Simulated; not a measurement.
# Angle-resolved view of the (111) face of fcc Rh (6-atom slab), part 3 of 3

How far below the vacuum do the levels of the (111) face of fcc Rh (6-atom slab) lie, and where along the normal do they sit?

DFT, r2SCAN, plane-wave PAW, default files, scalar-relativistic (the session's first sound run).

So far, work function, upper face (eV): step 3 (relaxing the atoms) 5.15; step 4 (bands by layer) 5.14.

## (5) With spin–orbit coupling

This step: DFT, r2SCAN, plane-wave PAW, default files, with spin-orbit coupling.

Spin–orbit coupling splits and shifts levels of heavy atoms, so the bands are solved again with spinors.

Input file input.yaml:

```yaml
crystal:
  lattice:
    - [2.6839652093, 0.0, 0.0]
    - [1.3419826047, 2.3243820541, 0.0]
    - [0.0, 0.0, 26.9572420838]
  atoms:
    - { symbol: Rh, position: [0.0, 0.0, 0.701345364] }
    - { symbol: Rh, position: [0.3333333333, 0.3333333333, 0.6215807829] }
    - { symbol: Rh, position: [0.6666666667, 0.6666666667, 0.540646747] }
    - { symbol: Rh, position: [0.0, 0.0, 0.459353253] }
    - { symbol: Rh, position: [0.3333333333, 0.3333333333, 0.3784192171] }
    - { symbol: Rh, position: [0.6666666667, 0.6666666667, 0.298654636] }
kpoints:
  mp_grid: { grid: [18, 18, 1] }
  band_path:
    path:
      - [0.6666666666667, 0.3333333333333, 0.0]
      - [0.0, 0.0, 0.0]
      - [0.5, 0.0, 0.0]
      - [0.6666666666667, 0.3333333333333, 0.0]
    npoints: 20
scf:
  occupations: { method: fermi_dirac, width: 0.05 }
  n_extra_bands: 16
hamiltonian:
  xc: r2scan
  pseudopotentials: { kind: paw_fr }
output:
  forces: true
  write_potential: true
  volumetric_format: []
  fatbands: true
magnetization:
  noncollinear: true
  spin_orbit: true
```

The run is started by

```
> dft run input.yaml --threads 2 --pin off --max-ram 6144MiB --backend cpu --events-out ev --progress --plain --runs-dir out
```

Numbers of over 12 decimals in the logs are rounded to 6 here.

The program printed:

```text
[...]
non-collinear run that drives no moment, with spin-orbit: no starting moment large enough to seed its density (crystal.atoms[].spin), no starting occupations that ask for one, no magnetisation constraint and no magnetic field, so the semilocal B_xc is pinned to zero
Crystal: 6 atoms, lattice volume = 168.174 Å³
Basis set: ecut = 500 eV, 4215 PW (Γ), exchange–correlation on 80×80×800 points (64 copies of the dense FFT grid, shifted against one another)
Bands: 118, of which v1, the nominal top of the filled ones, is band 102 counted from 1 (101 counted from 0)
Symmetry: 12 space group operations + 12 with time reversal
[...]
k-points: 37 of 324
Projection manifold: j_resolved (fully-relativistic pseudo-atomic orbitals)
[...]
SCF iter   1: F=—  HF=-38450.659556 eV  |F-HF|=—  |Δ(HF+E_count)|=         —  Δρ=7.02e-2  dr2=8.92e0  dr2_τ=5.41e-2  dr2_m=0.00e0 (ungated)  ethr=3.10e-3  |M|=0.00e0 ∫|m|=0.00e0 μB  |m|>n=0.0e0 m-floor=0.0e0 τ_xc=0.0e0  β_m=0.30  ⟨swp⟩=11.3  Hψ=12293  notcnv=0  defer=18
[...]
SCF iter  17: F=-38448.715379 eV  HF=-38448.715379 eV  |F-HF|=1.71e-8  |Δ(HF+E_count)|=   5.64e-8  Δρ=3.20e-6  dr2=2.43e-8  dr2_τ=7.10e-10  dr2_m=0.00e0 (ungated)  ethr=9.80e-11  |M|=0.00e0 ∫|m|=0.00e0 μB  |m|>n=0.0e0 m-floor=0.0e0 τ_xc=0.0e0  ⟨swp⟩=14.8  Hψ=19060  notcnv=0
SCF 1 converged in 17 iterations: F = -38448.715379 eV  dr2 = 2.43e-8
[...]
SCF converged after 17 iterations
Magnetization: |M| = 0.0000 μB,  M = (+0.0000, +0.0000, +0.0000) μB
Absolute magnetization: 0.0000 μB (∫|m|)
  site 0: m = (+0.0000, +0.0000, +0.0000) μB, |m| = 0.0000 μB  (R = 1.09 Å)
  site 1: m = (+0.0000, +0.0000, +0.0000) μB, |m| = 0.0000 μB  (R = 1.09 Å)
  site 2: m = (+0.0000, +0.0000, +0.0000) μB, |m| = 0.0000 μB  (R = 1.10 Å)
  site 3: m = (+0.0000, +0.0000, +0.0000) μB, |m| = 0.0000 μB  (R = 1.10 Å)
  site 4: m = (+0.0000, +0.0000, +0.0000) μB, |m| = 0.0000 μB  (R = 1.09 Å)
  site 5: m = (+0.0000, +0.0000, +0.0000) μB, |m| = 0.0000 μB  (R = 1.09 Å)
Free energy (F): -38448.715379 eV
[...]
Internal energy: -38448.647535 eV  (E = F + TS)
E sigma→0 (E₀):  -38448.681457 eV
Entropy (-TS):   -0.067844 eV (-11.307 meV/atom)
Fermi energy:    8.298187 eV
[...]
--- Forces (eV/Å), atoms counted from 1 ---
  atom   1  Rh    -0.00000000    -0.00000000     0.03853641
  atom   2  Rh    -0.00000000     0.00000000    -0.02899088
  atom   3  Rh    -0.00000000    -0.00000000     0.17865560
  atom   4  Rh     0.00000000     0.00000000    -0.17865560
  atom   5  Rh     0.00000000    -0.00000000     0.02899088
  atom   6  Rh    -0.00000000     0.00000000    -0.03853641
  max |Σ_I F_I| component: 1.45e-19 eV/Å
--- Band table (eV; the first three rows and the last of 37) ---
  k-point 0: bands = [... 98 lower, 7.2377, 7.2377, 7.3028, 7.3028, 7.3874, 7.3874, 7.5344, 7.5344, ... 12 higher]
  k-point 1: bands = [... 98 lower, 7.2481, 7.2481, 7.2624, 7.2624, 7.4701, 7.4701, 7.6033, 7.6033, ... 12 higher]
  k-point 2: bands = [... 98 lower, 7.0997, 7.0997, 7.2291, 7.2291, 7.3534, 7.3534, 7.5255, 7.5255, ... 12 higher]
  k-point 36: bands = [... 98 lower, 8.2587, 8.2587, 8.4572, 8.4572, 8.6228, 8.6228, 8.6254, 8.6254, ... 12 higher]
```

Wall time 12 min (2 threads of Arm Neoverse V1, shared host); peak memory 2.1 GiB; 23 min of CPU time.

Numbers from this step:

* free energy: -38448.7154 eV
* energy at zero smearing: -38448.6815 eV
* smearing term TS: 0.06784 eV
* Fermi energy: 8.298 eV
* work function, upper face: 5.142 eV
* work function, lower face: 5.142 eV

The electronic bands at the labelled points (eV, zero at the Fermi level; # counts the bands kept):

| point | #31 | #32 | #37 | #38 | #39 | #40 | #51 | #52 |
| --- | --- | --- | --- | --- | --- | --- | --- | --- |
| K | -1.44 | -1.44 | -0.04 | -0.04 | -0.04 | -0.04 | 7.25 | 7.25 |
| halfway | -1.67 | -1.67 | -0.86 | -0.86 | -0.80 | -0.80 | 0.40 | 0.40 |
| Γ | -2.39 | -2.39 | -1.10 | -1.10 | -1.06 | -1.06 | 0.17 | 0.17 |
| halfway | -1.74 | -1.74 | -1.21 | -1.21 | -1.13 | -1.13 | 0.31 | 0.31 |
| M | 0.10 | 0.10 | 0.59 | 0.59 | 0.64 | 0.64 | 2.96 | 2.96 |
| halfway | -0.88 | -0.88 | 0.08 | 0.08 | 0.16 | 0.16 | 4.87 | 4.87 |
| K | -1.44 | -1.44 | -0.04 | -0.04 | -0.04 | -0.04 | 7.25 | 7.25 |

The two runs compared:

| quantity | this run | base run | difference |
| --- | --- | --- | --- |
| work function, upper face (eV) | 5.1421 | 5.1437 | -0.00160 |
| work function, lower face (eV) | 5.1421 | 5.1437 | -0.00160 |

Of the bands kept, 22 cross the Fermi level on this path (spinor bands, one electron each).

## (6) With PBEsol

This step: DFT, PBEsol, plane-wave PAW, default files, scalar-relativistic.

The run is repeated with PBEsol on the same cell, to see how much the levels hang on the functional.

Input file input.yaml:

```yaml
crystal:
  lattice:
    - [2.6839652093, 0.0, 0.0]
    - [1.3419826047, 2.3243820541, 0.0]
    - [0.0, 0.0, 26.9572420838]
  atoms:
    - { symbol: Rh, position: [0.0, 0.0, 0.701345364] }
    - { symbol: Rh, position: [0.3333333333, 0.3333333333, 0.6215807829] }
    - { symbol: Rh, position: [0.6666666667, 0.6666666667, 0.540646747] }
    - { symbol: Rh, position: [0.0, 0.0, 0.459353253] }
    - { symbol: Rh, position: [0.3333333333, 0.3333333333, 0.3784192171] }
    - { symbol: Rh, position: [0.6666666667, 0.6666666667, 0.298654636] }
kpoints:
  mp_grid: { grid: [18, 18, 1] }
scf:
  occupations: { method: fermi_dirac, width: 0.05 }
  n_extra_bands: 8
hamiltonian:
  xc: pbesol
  pseudopotentials: { kind: paw }
output:
  forces: true
  write_potential: true
  volumetric_format: []
  eigenstates:
    kpoints:
      - [-0.33333333, 0.33333333, 0.0]
      - [-0.36666667, 0.31666667, 0.0]
      - [-0.4, 0.3, 0.0]
      - [-0.43333333, 0.28333333, 0.0]
      - [-0.46666667, 0.26666667, 0.0]
      - [0.5, 0.25, 0.0]
      # [... 40 more points ...]
      - [-0.36666667, 0.26666667, 0.0]
      - [-0.35, 0.3, 0.0]
    e_range: [-8.0, 4.0]
    unfold:
      supercell_matrix: [[1, 0, 0], [0, 1, 0], [0, 0, 1]]
      layers:
        axis: 3
        edges: [0.150271, 0.418887, 0.418987, 0.581013, 0.581113, 0.849728]
```

The program printed:

```text
[...]
Crystal: 6 atoms, lattice volume = 168.174 Å³
Basis set: ecut = 420 eV, 3325 PW (Γ), exchange–correlation on 36×36×384 points (8 copies of the dense FFT grid, shifted against one another)
Bands: 59, of which v1, the nominal top of the filled ones, is band 51 counted from 1 (50 counted from 0)
Symmetry: 12 space group operations
[...]
k-points: 37 of 324
[...]
SCF iter   1: F=—  HF=-38030.620887 eV  |F-HF|=—  |Δ(HF+E_count)|=         —  Δρ=9.19e-3  dr2=4.00e-1  ethr=1.77e-3  ⟨swp⟩=8.1  Hψ=9945  notcnv=0  defer=6
[...]
SCF iter   8: F=-38030.593557 eV  HF=-38030.593556 eV  |F-HF|=1.76e-7  |Δ(HF+E_count)|=   1.02e-6  Δρ=6.74e-6  dr2=8.74e-8  ethr=9.80e-11  ⟨swp⟩=16.6  Hψ=19921  notcnv=0
SCF 1 converged in 8 iterations: F = -38030.593557 eV  dr2 = 8.74e-8
[...]
SCF converged after 8 iterations
Free energy (F): -38030.593557 eV
[...]
Internal energy: -38030.522308 eV  (E = F + TS)
E sigma→0 (E₀):  -38030.557932 eV
Entropy (-TS):   -0.071248 eV (-11.875 meV/atom)
Fermi energy:    8.239880 eV
[...]
--- Forces (eV/Å), atoms counted from 1 ---
  atom   1  Rh     0.00000000     0.00000000    -0.15006557
  atom   2  Rh    -0.00000000     0.00000000    -0.01269166
  atom   3  Rh    -0.00000000    -0.00000000     0.14908037
  atom   4  Rh     0.00000000     0.00000000    -0.14908037
  atom   5  Rh     0.00000000    -0.00000000     0.01269166
  atom   6  Rh    -0.00000000     0.00000000     0.15006557
  max |Σ_I F_I| component: 2.31e-18 eV/Å
--- Band table (eV; the first three rows and the last of 37) ---
  k-point 0: bands = [... 47 lower, 7.1965, 7.1965, 7.2045, 7.2045, 7.4500, 7.4500, 7.9672, 7.9672, ... 4 higher]
  k-point 1: bands = [... 47 lower, 7.0316, 7.0333, 7.2568, 7.2700, 7.4752, 7.5686, 7.9017, 7.9739, ... 4 higher]
  k-point 2: bands = [... 47 lower, 6.8352, 6.8567, 7.0948, 7.2337, 7.3317, 7.4937, 7.5275, 7.9881, ... 4 higher]
  k-point 36: bands = [... 47 lower, 7.2214, 8.1726, 8.1726, 8.3787, 8.5324, 8.5324, 8.6177, 14.9981, ... 4 higher]
```

The job ended after 24 s (2 threads; peak memory 0.56 GiB).

This step gave:

| Property | Result |
| --- | --- |
| free energy | -38030.5936 eV |
| energy at zero smearing | -38030.5579 eV |
| smearing term TS | 0.07125 eV |
| Fermi energy | 8.240 eV |
| work function, upper face | 5.282 eV |
| work function, lower face | 5.282 eV |

A(k,E), total over k along the path and E. Zero: Fermi level.

Ten even steps from '0' (0.1 eV⁻¹) to '9' (11.6 eV⁻¹), each cell a mean:
```
000100000000000000000001010000
000100000000000000000011100000
000010000000000000000110000000
000010001000000000001110100000
000001000100000000110112100000
012222111110001111112466532100
443234422333333232236765565444
322112442224343222466422333333
122233443455445433453322233221
443332344455555544542111222234
223333456421112355532222222332
444443345654445676533222223334
333333446899999875454322233343
433345544467886432333333322334
333433334421112343211111122333
665545542100000023321111123456
544455442100000023333222233555
123333212321012232344433444321
000000111123332211233444432100
000000001111211111000111100000
000000000111111110000000000000
000000000011111000000000000000
```
Columns: k along the path (Å⁻¹) from 0 to 3.69; rows upwards: E (eV) from -7.7 to 3.7.

Peaks of A(k,E) at the labelled points: for each region the eleven nearest the zero at most, each over 6 % of that point's highest, and the highest may be left out; weight and spread sum the levels within three half widths or 0.3 eV, so near peaks share levels. Peaks of the spectral function, the first 40 of 80 rows:

| point | weight on | E (eV) | A (1/eV) | weight near the peak | rms spread of levels (eV) |
| --- | --- | --- | --- | --- | --- |
| K | total | -5.02 | 7.756 | 5 | 0.155 |
| K | total | -4.7 | 7.474 | 9 | 0.304 |
| K | total | -4.3 | 8.531 | 8 | 0.283 |
| K | total | -3.96 | 6.117 | 5 | 0.169 |
| K | total | -3.2 | 7.163 | 4 | 0.121 |
| K | total | -2.44 | 9.261 | 4 | 0 |
| K | total | -1.38 | 7.236 | 5 | 0.181 |
| K | total | -1.04 | 5.564 | 5 | 0.181 |
| K | total | -0.04 | 6.2 | 6 | 0.176 |
| K | total | 0.28 | 7.668 | 6 | 0.176 |
| K | top | -5 | 1.877 | 1.769 | 0.185 |
| K | top | -4.7 | 2.597 | 2.578 | 0.281 |
| K | top | -4.3 | 2.515 | 2.848 | 0.307 |
| K | top | -3.96 | 2.47 | 1.721 | 0.172 |
| K | top | -3.2 | 1.955 | 1.026 | 0.12 |
| K | top | -2.44 | 4.405 | 1.975 | 0 |
| K | top | -1.38 | 1.584 | 1.484 | 0.185 |
| K | top | -1.02 | 2.295 | 1.484 | 0.185 |
| K | top | -0.04 | 2.402 | 2.025 | 0.182 |
| K | middle | -5.02 | 3.998 | 2.121 | 0.124 |
| K | middle | -4.7 | 2.278 | 3.84 | 0.33 |
| K | middle | -4.3 | 3.499 | 2.301 | 0.207 |
| K | middle | -3.2 | 3.252 | 1.948 | 0.122 |
| K | middle | -1.38 | 4.066 | 2.031 | 0.09 |
| K | middle | 0.3 | 3.306 | 1.949 | 0.143 |
| Γ | total | -7.22 | 2.441 | 1 | 0 |
| Γ | total | -6.22 | 3.666 | 4 | 0.246 |
| Γ | total | -5.84 | 4.578 | 3 | 0.176 |
| Γ | total | -3 | 15.74 | 11 | 0.134 |
| Γ | total | -2.5 | 11.48 | 7 | 0.19 |
| Γ | total | -1.04 | 12.05 | 7 | 0.118 |
| Γ | total | -0.28 | 5.47 | 2 | 0 |
| Γ | total | 0.26 | 5.53 | 3 | 0.105 |
| Γ | top | -7.22 | 0.978 | 0.419 | 0 |
| Γ | top | -6.38 | 0.936 | 0.43 | 0.092 |
| Γ | top | -5.84 | 1.987 | 1.063 | 0.125 |
| Γ | top | -3 | 4.786 | 3.114 | 0.124 |
| Γ | top | -2.5 | 4.778 | 2.752 | 0.169 |
| Γ | top | -1.04 | 3.484 | 2.185 | 0.126 |
| Γ | top | -0.28 | 1.691 | 0.577 | 0 |

The planar mean, electrostatic potential oscillates, so the rows of the table below give means over windows of 2.18 Å about each position, cut where the curve ends. Its maxima inside the range that stand out by 2 % of the span (Å: eV): 9.1: -0.866, 11.2: -0.898, 13.5: -0.683, 15.7: -0.898, 17.8: -0.866. Its minima: 8.0: -26.1, 10.2: -26.4, 12.4: -26.4, 14.6: -26.4, 16.7: -26.4, 19.0: -26.1.

From the Fermi level. Planar mean, electrostatic potential against z; means over each step:

z (Å), planar mean, electrostatic potential (eV) and a bar from the least value:
```
     1.09        5.3 ##############################
     3.27        5.3 ##############################
     5.45        5.1 ##############################
     7.63      -11.6 ###
     9.81      -13.4 
    11.99      -13.3 
    14.17      -13.2 
    16.35      -13.4 
    18.53      -13.2 
    20.71        3.5 ###########################
    22.89        5.3 ##############################
    25.07        5.3 ##############################
```

Levels are drawn here with a half width of 0.15 eV, so heights of A(k,E) don't compare between steps with other widths.

The two runs compared:

| quantity | this run | base run | difference |
| --- | --- | --- | --- |
| work function, upper face (eV) | 5.2818 | 5.1437 | 0.138 |
| work function, lower face (eV) | 5.2818 | 5.1437 | 0.138 |

The two runs differ clearly in the work function, upper face: 5.28 eV against 5.14 eV.

## (7) Other settings

This step: DFT, r2SCAN, plane-wave PAW, default files, scalar-relativistic; changed: basis.ecutwfc = "25.7 Ry".

Other settings are tried.

input.yaml, the sections that differ from step 6:

```yaml
hamiltonian:
  xc: r2scan
  pseudopotentials: { kind: paw }
output:
  forces: true
  write_potential: true
  volumetric_format: []
  dos:
    projected: true
    de: 0.05
    e_range: [-30, 12]
    method: { smearing: { sigma: 0.15, scheme: gaussian } }
basis:
  ecutwfc: "25.7 Ry"
# crystal, kpoints, scf: as in step 6
```

The program printed:

```text
Warning: basis.ecutwfc = 349.666313 eV is below the records' recommended 500 eV, and the density's cutoff is lower with it unless basis.ecutrho_ratio is high enough to keep the records' density cutoff: compare with a run at a higher cutoff
[...]
Crystal: 6 atoms, lattice volume = 168.174 Å³
Basis set: ecut = 349.666313 eV, 2405 PW (Γ), exchange–correlation on 72×72×720 points (64 copies of the dense FFT grid, shifted against one another)
Bands: 59, of which v1, the nominal top of the filled ones, is band 51 counted from 1 (50 counted from 0)
Symmetry: 12 space group operations
[...]
k-points: 37 of 324
[...]
SCF iter   1: F=—  HF=-38489.747881 eV  |F-HF|=—  |Δ(HF+E_count)|=         —  Δρ=9.99e-3  dr2=3.42e-1  dr2_τ=6.57e-2  ethr=1.77e-3  ⟨swp⟩=8.0  Hψ=9520  notcnv=0  defer=8
[...]
SCF iter   9: F=-38489.811906 eV  HF=-38489.811906 eV  |F-HF|=7.86e-8  |Δ(HF+E_count)|=   1.55e-7  Δρ=4.68e-6  dr2=3.60e-8  dr2_τ=2.52e-9  ethr=9.80e-11  ⟨swp⟩=15.4  Hψ=17630  notcnv=0
SCF 1 converged in 9 iterations: F = -38489.811906 eV  dr2 = 3.60e-8
[...]
SCF converged after 9 iterations
Free energy (F): -38489.811906 eV
[...]
Internal energy: -38489.743640 eV  (E = F + TS)
E sigma→0 (E₀):  -38489.777773 eV
Entropy (-TS):   -0.068265 eV (-11.378 meV/atom)
Fermi energy:    8.291586 eV
[...]
--- Forces (eV/Å), atoms counted from 1 ---
  atom   1  Rh     0.00000000    -0.00000000     0.01886010
  atom   2  Rh    -0.00000000     0.00000000    -0.02520183
  atom   3  Rh    -0.00000000    -0.00000000     0.18193607
  atom   4  Rh     0.00000000     0.00000000    -0.18193607
  atom   5  Rh     0.00000000    -0.00000000     0.02520183
  atom   6  Rh    -0.00000000     0.00000000    -0.01886010
  max |Σ_I F_I| component: 3.47e-17 eV/Å
--- Band table (eV; the first three rows and the last of 37) ---
  k-point 0: bands = [... 47 lower, 7.1610, 7.1768, 7.1768, 7.3248, 7.4400, 7.4400, 7.9775, 7.9775, ... 4 higher]
  k-point 1: bands = [... 47 lower, 6.9999, 7.0074, 7.2305, 7.2407, 7.4623, 7.5750, 7.9762, 7.9834, ... 4 higher]
  k-point 2: bands = [... 47 lower, 6.8162, 6.8266, 7.0891, 7.2097, 7.3498, 7.5103, 7.5424, 7.9959, ... 4 higher]
  k-point 36: bands = [... 47 lower, 7.2036, 8.2456, 8.2456, 8.4450, 8.6153, 8.6153, 8.6878, 15.5075, ... 4 higher]
```

Run time: 20 s. Hardware: 2 threads; peak memory 0.7 GiB.

Residual by cycle:

cycle, log10 residual and a bar from the least value:
```
        1       -0.5 ##############################
        2       -1.8 ########################
        3       -2.3 ######################
        4       -3.4 #################
        5       -4.2 ##############
        6       -5.1 ##########
        7       -5.8 #######
        8       -6.5 ####
        9       -7.4
```

The run finished with changed settings (basis.ecutwfc = "25.7 Ry"); it serves as a test.

The two runs compared:

| quantity | this run | sound run | difference |
| --- | --- | --- | --- |
| free energy (eV) | -38489.81 | -38489.91 | 0.0973 |
| energy at zero smearing (eV) | -38489.78 | -38489.88 | 0.0973 |
| smearing term TS (eV) | 0.068265 | 0.068192 | 7.4e-5 |
| Fermi energy (eV) | 8.2916 | 8.2916 | 2.2e-5 |
| gap by band count (eV) | -1.8087 | -1.8096 | 9.5e-4 |
| share of occupied states in no projected shell (of the occupied states in the window) | 0.0105 | 0.0106 | -1.0e-4 |
| DOS at the Fermi level (states/eV/cell) | 8.3206 | 8.3126 | 0.00800 |
| work function, upper face (eV) | 5.1429 | 5.1437 | -8.0e-4 |
| work function, lower face (eV) | 5.1429 | 5.1437 | -8.0e-4 |

## (8) Summary of results

| Item | Value |
| --- | --- |
| work function | 5.14 eV |
| states held at the top | -1.09 eV at K (47 % on each face); -2.52 eV at K (49 % on each face); -2.56 eV at K (50 % on each face); -2.56 eV at K (50 % on each face) |
| Rh 4d centre of the filled part above −10 eV, from the plotted curve, layer 1 | -2.61 eV |
| Rh 4d centre of the filled part above −10 eV, from the plotted curve, layer 3 | -3.19 eV |
| Rh 4d centre of the filled part above −10 eV, from the plotted curve, middle | -3.19 eV |

**Reading.** The Fermi level of the (111) face of fcc Rh (6-atom slab) lies 5.14 eV below the vacuum. 4 levels of weight over 0.3 between −3.0 and 0.4 eV at the labelled points keep to the outer layers (over 36 % in the top region, under 6 % in the middle), as surface states do (in so thin a slab a quantum-well level with a node in the middle can look the same); of these the nearest to the zero is at -1.09 eV (K). At 21.2 eV the valence spectrum has its highest listed peaks within 9.35 eV at 0.9 eV (Rh 4d), 1.6 eV (Rh 4d), 2.8 eV (Rh 4d) and 5.2 eV (Rh 4d). At 1486.7 eV the valence spectrum has its highest listed peaks within 9.35 eV at 0.9 eV (Rh 4d), 1.6 eV (Rh 4d), 2.8 eV (Rh 4d) and 5.2 eV (Rh 4d). The shell named is the one with most of the intensity, cross sections included, not always the one with most states there. In the main run, from 1486.7 eV towards hard X-rays the Rh 5s share grows by 13 points, as its cross section falls more slowly with photon energy than those of the shells it gains on. With spin-orbit coupling on, the work function stays within 0.02 eV. With PBEsol, the work function moves from 5.14 to 5.28 eV. Small or evenly spaced maxima in the DOS and spectra can be ripples of the k-mesh or the slab's few quantum-well levels. The slab's own atoms span 10.9 Å, so bulk bands appear as a few quantum-well levels, and states of the two faces can mix.

[Logs are printed without paths, hosts, clocks, repeated set-up lines and the standing remarks that a program may print on its own settings, such as how far it seeks lower states.]

[Hosts, paths, dates, database ids (printed as entryN), source tags and the programs' standing remarks are cut or masked in the printed files.]

[Maps of the electrostatic potential energy from the program leave out the sawtooth potential of an applied field or a dipole correction, so their vacuum need not be flat; work functions include it.]
